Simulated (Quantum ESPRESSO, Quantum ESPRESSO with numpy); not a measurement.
Records of electronic-structure calculations.

```
Carriers in CaC2
1.0
     1.88435    1.08793    3.85534
    -1.88435    1.08793    3.85534
     0.00000   -2.17586    3.85534
Ca C
1 2
Direct
  0.00000 0.00000 0.00000
  0.55393 0.55393 0.55393
  0.44607 0.44607 0.44607
# method: DFT LDA, scalar-relativistic, plane waves, PseudoDojo norm-conserving pseudopotentials
# program: Quantum ESPRESSO 7.5 and Quantum ESPRESSO with numpy post-processing
# settings of one run: cutoff 82 Ry, 6×6×6 k-mesh, fixed occupations, SCF threshold 1.00e-11 Ry
# cost: 6 runs, 4.6 min in all on 4 MPI ranks of Arm Neoverse V1, shared host (the runs of this entry)
# notes: Semilocal functionals usually give gaps that are too small, and light masses that are too light along with them.
# gap: 2.393 eV, indirect
# valence-band maximum: T
# conduction-band minimum: F
# electron masses (mₑ): 0.623, 0.802, 1.11
# electron valleys: 3
# hole masses (mₑ): 0.583, 1.47, 1.47
# Seebeck coefficient at 300 K, n-type 1e19 cm⁻³ (x, y, z): -364, -364, -369 µV/K
# Seebeck coefficient at 300 K, p-type 1e19 cm⁻³ (x, y, z): 307, 307, 311 µV/K
```

[Launcher and loader lines and one remark on files are left out of these logs.]

[Logs are printed without paths, hosts, clocks, repeated set-up lines and the standing remarks that a program may print on its own settings, such as how far it seeks lower states.]

[Hosts, paths, dates, database ids (printed as entryN), source tags and the programs' standing remarks are cut or masked in the printed files.]
